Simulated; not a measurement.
# Charge state 0 of I_P in BP (F-43m), part 2 of 2

Wanted: the geometry of I_P at charge 0 in BP (F-43m), and the states that it brings. We take a cell of 54 host atoms with 1 P taken out and 1 I put in.

Plane-wave PAW DFT, r2SCAN; relaxation and single points of a defect supercell.

So far: Starting point; Geometry, r2SCAN.

### 3. Single point on the relaxed structure

Level of this step: plane-wave PAW DFT, r2SCAN; single point of a neutral defect supercell on the structure relaxed with r2SCAN; PAW set soft_1.

This run also reports how far each state near the gap is spread.

q0.point/input.yaml

```yaml
crystal:
  checkpoint: "../q0.relax.run"
  host: checkpoint
basis:
  ecutwfc: 500
  xc_grid: 2
hamiltonian:
  xc: r2scan
  pseudopotentials: { kind: paw, paw: { folder: soft_1 } }
kpoints:
  mp_grid: { grid: [2, 2, 2], shift: [0.5, 0.5, 0.5] }
scf:
  occupations: { method: fixed }
  max_iter: 100
output:
  forces: true
  eigenvalues: true
  charged_corrections:
    epsilon: 9.31
    static_epsilon: 9.42
    defect_position: [0.25, 0.583333, 0.583333]
  eigenstates: { localisation: true }
  populations: true
  band_densities: [{ bands: [v1, v1] }, { bands: [c1, c1] }]
  write_density: true
  write_potential: true
  volumetric_format: npy
checkpoint:
  read: "../q0.relax.run"
  write: "../q0.point.run"
  compress: false
  write_wavefunctions: false
  write_every: 100000
```

Run with:

```console
$ dft run input.yaml --threads 4 --pin off --max-ram 7536MiB --backend cpu --events-out ev --progress --plain --runs-dir out
```

Numbers of over 12 decimals in the logs are rounded to 6 here.

The log of the run:

```text
[...]
Warning: at least one further symmetry operation maps every atom of the structure, as the run holds it, onto an atom to within 3.07e-5 (fractional), and is not used: no operation is sought that the atoms, as the run holds them, miss by more than 2.00e-5, [...]
crystal.checkpoint: the structure is that of <dir>, a `relax` run, at its step 7: its result, under r2scan at a charge of 0 e; 54 atoms read, 0 with a starting moment; crystal.structure_sha256 for this input is
[...]
Crystal: 54 atoms, lattice volume = 630.129 Å³
Basis set: ecut = 500 eV, 16049 PW (Γ), exchange–correlation on 144×144×144 points (8 copies of the dense FFT grid, shifted against one another)
Bands: 168, of which v1, the nominal top of the filled ones, is band 114 counted from 1 (113 counted from 0)
Symmetry: 1 space group operations
[...]
k-points: 4 of 8 (time reversal used)
[...]
SCF iter   1: F=—  HF=-31512.273850 eV  |F-HF|=—  |Δ(HF+E_count)|=         —  Δρ=7.88e-7  dr2=3.41e-9  dr2_τ=5.31e-11  ethr=4.74e-12  ⟨swp⟩=3.0  Hψ=1590  notcnv=0
[...]
SCF iter   2: F=-31512.273850 eV  HF=-31512.273850 eV  |F-HF|=5.38e-10  |Δ(HF+E_count)|=   1.11e-9  Δρ=5.03e-7  dr2=1.40e-9  dr2_τ=2.26e-11  ethr=1.50e-12  ⟨swp⟩=8.0  Hψ=3152  notcnv=0
SCF 1 converged in 2 iterations: F = -31512.273850 eV  dr2 = 1.40e-9
[...]
SCF converged after 2 iterations
Free energy (F): -31512.273850 eV
[...]
Internal energy: -31512.273850 eV  (E = F + TS)
E sigma→0 (E₀):  -31512.273850 eV
Fermi energy:    11.043485 eV
[...]
--- Forces (eV/Å), atoms counted from 1 ---
  atom   1  B      0.00028495     0.00003591    -0.00004941
  atom   2  P      0.00079746    -0.00006717     0.00056417
  [... 5 atoms left out ...]
  atom   8  P     -0.00145763    -0.00182222    -0.00036324
  [... 1 atom left out ...]
  atom  10  I     -0.00257892    -0.00151769     0.00232243
  [... 1 atom left out ...]
  atom  12  P      0.00036575     0.00021049    -0.00119340
  [... 3 atoms left out ...]
  atom  16  P      0.00106361    -0.00062717     0.00076638
  atom  17  B      0.00332966    -0.00112559    -0.00046081
  [... 10 atoms left out ...]
  atom  28  P     -0.00015660     0.00068315     0.00017168
  atom  29  B     -0.00007335     0.00267357     0.00054606
  [... 3 atoms left out ...]
  atom  33  B      0.00363238     0.00341992    -0.00229241
  [... 1 atom left out ...]
  atom  35  B     -0.00100062    -0.00083880    -0.00088592
  [... 10 atoms left out ...]
  atom  46  P      0.00059068    -0.00004648    -0.00096733
  [... 8 atoms left out ...]
  max |Σ_I F_I| component: 1.55e-3 eV/Å
--- Band table (eV) ---
[...]
[... further k-points left out ...]
--- Löwdin populations: 54 sites ---
  site symbol       q [e]
     0      B      3.6435
     1      P      4.3027
  [... 5 atoms left out ...]
     7      P      4.3031
  [... 1 atom left out ...]
     9      I     15.7242
  [... 1 atom left out ...]
    11      P      4.2949
  [... 3 atoms left out ...]
    15      P      4.2949
    16      B      3.6690
  [... 10 atoms left out ...]
    27      P      4.2949
    28      B      3.6690
  [... 3 atoms left out ...]
    32      B      3.6689
  [... 1 atom left out ...]
    34      B      3.6408
  [... 10 atoms left out ...]
    45      P      4.3031
  [... 8 atoms left out ...]
  spilling = 0.009094 (of n_electrons = 228.000000)
--- Band densities, each state counted as filled ---
  window                                       electrons  max residual (eV)  cut levels
  bands: [v1, v1]                               2.000000             3.2e-9           0
  bands: [c1, c1]                               2.000000             1.3e-5           1
```

Run time: 32 s. Hardware: 4 threads of Arm Neoverse V1, shared host; peak memory 2.7 GiB.

States next to the filling edge at the first k-point, on the run's own zero (eigenstates.tsv). The participation number counts the atoms that a state is spread over, of 54; bands count from 0.

| spin | band | energy (eV) | occupation | participation | largest share on | share |
| --- | --- | --- | --- | --- | --- | --- |
| both | 108 | 8.353 | 2.00 | 52.9 | B41 | 0.02 |
| both | 109 | 8.353 | 2.00 | 52.9 | B19 | 0.02 |
| both | 110 | 8.542 | 2.00 | 51.9 | B9 | 0.03 |
| both | 111 | 9.289 | 2.00 | 52.8 | B9 | 0.02 |
| both | 112 | 9.289 | 2.00 | 52.8 | B9 | 0.02 |
| both | 113 | 10.847 | 2.00 | 21.6 | I10 | 0.10 |
| both | 114 | 11.235 | 0.00 | 39.5 | I10 | 0.07 |
| both | 115 | 11.235 | 0.00 | 39.5 | I10 | 0.07 |
| both | 116 | 11.409 | 0.00 | 37.3 | B35 | 0.08 |
| both | 117 | 11.614 | 0.00 | 46.7 | B33 | 0.05 |
| both | 118 | 11.614 | 0.00 | 46.7 | B17 | 0.04 |

Under r2SCAN at the first k-point of a 2×2×2 shifted mesh, the highest filled state is spread over 22 of 54 atoms, and the lowest empty one, 0.39 eV above it, is spread over 39 of 54 atoms.

Löwdin populations of the atoms near the centre, and their excess over far atoms of the same element, which can also hold differences between inequivalent host sites (the log counts sites from 0):

| atom | distance from the centre (Å) | electrons | excess |
| --- | --- | --- | --- |
| I10 | 0.08 | 15.724 | - |
| B35 | 2.16 | 3.641 | -0.005 |
| B33 | 2.28 | 3.669 | 0.023 |
| B17 | 2.28 | 3.669 | 0.023 |
| B29 | 2.28 | 3.669 | 0.023 |
| P16 | 3.23 | 4.295 | -0.004 |
| P28 | 3.23 | 4.295 | -0.004 |
| P12 | 3.23 | 4.295 | -0.004 |

Smooth density of the highest filled band in the ac plane at fractional y = 0.583, through the centre, with atoms of P and I within 0.45 Å of it.

Ten even steps from '0' (-0.37 × 1e-2 Å⁻³) to '9' (4.40 × 1e-2 Å⁻³), each cell a mean:
```
111111111111111111111221111
111111011111111001111111101
111111111111111111111122211
222111111111111111111112212
332221111111111111111111111
443221111111111111111111112
453222111111111111111111112
342122211111111111111111111
221123111111111111111111111
111353101211111111111121111
111387122221111111111122111
111369743222111111111112211
111235532122211111111111111
111222211233221111111111101
111111112354322111111111001
111111112344332111111111000
011111111122122111111110000
000111111111111101110111000
001112211111112211111111100
111112221111112212211111110
111111111111111112221111110
111111111111111112332111101
111111111111111111333211111
111111111111111111223221111
```
Columns run along a (9.6 Å), rows up along c (9.6 Å). Atoms in or near the plane, at fractional coordinates: P at (0.25, 0.25), I at (0.25, 0.58), P at (0.25, 0.92), P at (0.59, 0.25), P at (0.59, 0.58), P at (0.58, 0.92), P at (0.92, 0.25), P at (0.91, 0.58), P at (0.91, 0.92).

Smooth density of the lowest empty band in the ac plane at fractional y = 0.583, through the centre, with atoms of P and I within 0.45 Å of it.

Ten steps, logarithmic in the rise over the least value, from '_' (0.07 × 1e-2 Å⁻³) to '@' (4.19 × 1e-2 Å⁻³), each cell a mean:
```
++**++==..--****++==--::::::--------::..__..====----==
--======----::--====--....::::__..----::....----....--
::..::::--++++--==++++==--::----..--==------====--::--
==--::::--++##**==++**++==----------------==++++==::==
++==------==**##**==++**++++--::..::------==++++==::==
**++++++++++**%%%%##==++**++++--..::====--==++++++====
##******%%%%**##@@@@%%++++**++==::--++++++==++++++==++
####****%%@@%%**%%@@@@%%++==++++====++******++++++==++
####**++####@@%%**##@@@@##++======++**********++==--**
######**++##**%%%%##**######**----**##**++++++==::--##
############%%**%%@@##++******==..++****++======--::**
++**##########**##@@%%**========::::==++++==----====--
::==**########++**####**==--::------::--====------====
++----++######**++++**++==--::--==++==--::--------==++
**++----**##########****++--::::==****++--::--==----++
++**++----**##########**++++--::==++****==::--====--==
--++++==--==******++++++======::--==++++==--::------::
----======--::----==++==--::::....------------::....--
==--------==----==++++++++====--::==--::..::--==--..--
====--------==++++++++++++++++==--==++--....::----::::
::::----======++****++========--..--====--....::----::
--::::--==++++++****++==--------____--====--....::--==
**++--::==************==--------::..::======--::::==++
****++::::**##****++++==------==--::::::--==++==--==++
```
Columns run along a (9.6 Å), rows up along c (9.6 Å). Atoms in or near the plane, at fractional coordinates: P at (0.25, 0.25), I at (0.25, 0.58), P at (0.25, 0.92), P at (0.59, 0.25), P at (0.59, 0.58), P at (0.58, 0.92), P at (0.92, 0.25), P at (0.91, 0.58), P at (0.91, 0.92).

Electrostatic potential energy in the ac plane at fractional y = 0.583, through the centre, with atoms of P and I within 0.45 Å of it. With pseudopotentials it is smooth inside the atoms' cores, unlike the true potential.

Values in eV, 13 rows by 16 columns, each cell a mean:
```
  4   7  -6 -37 -31  -3   6   3 -29 -36 -11   5   6 -20 -39 -22
 -3  10   7 -18 -35 -16   8  10  -8 -33 -28   4  11   1 -27 -33
  5  10  11   9   2   2   9  11  10   4  -1   7  11  11   7   0
  4   7   2   0   6   2   3   8   6   7   2   1   8   6   6   4
  6   5 -21 -23 -19  -1   4   3 -23 -25  -4   2   4 -18 -29  -8
 -1   9 -10 -15  -5 -22   6   8 -18 -39 -29   4   9  -9 -37 -36
  2  10   9  -7 -21 -20   4  11   8  -7 -12   4  11  10  -2 -12
  3   9  10   9   7   4   8  10  10   9   4   5  10  10   9   6
 -1   3   0 -15  -3   4   4   5 -11 -10   1  -1   5  -8 -16   0
  1   9  -2 -36 -37  -8   7   5 -25 -39 -23   5   8 -14 -39 -32
 -4  10   9  -8 -27 -15   8  11   2 -22 -25   2  11   7 -14 -26
  5  10  11  10   6   3   9  11  11   8   3   7  11  11  10   5
 -3   4   3  -5   3  -1   1   6  -2   2   2  -2   6  -2  -3   4
```
Columns run along a (9.6 Å; values clipped at the 3rd and 97th percentile), rows up along c (9.6 Å). Atoms in or near the plane, at fractional coordinates: P at (0.25, 0.25), I at (0.25, 0.58), P at (0.25, 0.92), P at (0.59, 0.25), P at (0.59, 0.58), P at (0.58, 0.92), P at (0.92, 0.25), P at (0.91, 0.58), P at (0.91, 0.92).

### 4. What came out

| Quantity | Value |
| --- | --- |
| charge | 0 |
| total moment | none, the run has no spin polarisation |
| energy gained in the first finished relaxation of this state as set up | 3.44 eV, from the randomly displaced start |
| largest displacement from the ideal sites | 0.32 Å |
| neighbours of I10 | B 2.24, B 2.26, B 2.26, B 2.26, P 3.19, P 3.19, P 3.19 Å |
| move of I10 off its site | 0.08 Å |
| highest filled state at the first k-point | spread over 22 of 54 atoms |
| lowest empty state at the first k-point | 0.39 eV above it, spread over 39 of 54 atoms |

In words: At charge 0 the cell relaxes by 3.44 eV from its start (a figure that depends in part on that start) in its first finished relaxation; after the last one (r2SCAN) atoms stand up to 0.32 Å from the ideal sites; at the first k-point the highest filled state is spread over 22 of 54 atoms and the lowest empty one lies 0.39 eV above it. place-levels (r2SCAN) holds charge 0 at 0 μB (lowest) and 2 μB (0.38 eV over the lowest), and puts (+1/0) at 1.16 eV and (0/−1) at 1.65 eV (with band filling) above the valence top, with a gap of 1.41 eV. The energy fell by 3.435 eV from the randomly displaced start; against the sites as typed, B33 ends farthest off, by 0.32 Å, once the mean shift is taken out. Keep in mind: r2SCAN makes the gap too small and tends to spread out bound carriers; spin–orbit coupling, which can matter with heavy atoms, is left out.

[Logs are printed without paths, hosts, clocks, repeated set-up lines and the standing remarks that a program may print on its own settings, such as how far it seeks lower states.]

[Hosts, paths, dates, database ids (printed as entryN), source tags and the programs' standing remarks are cut or masked in the printed files.]

[A defect's name tells the site on which it was built; relaxed atoms can leave that site.]

[For some hosts the program warned that the k-mesh of the response run may be too coarse for force constants and the static dielectric constant; such warnings are not shown here.]
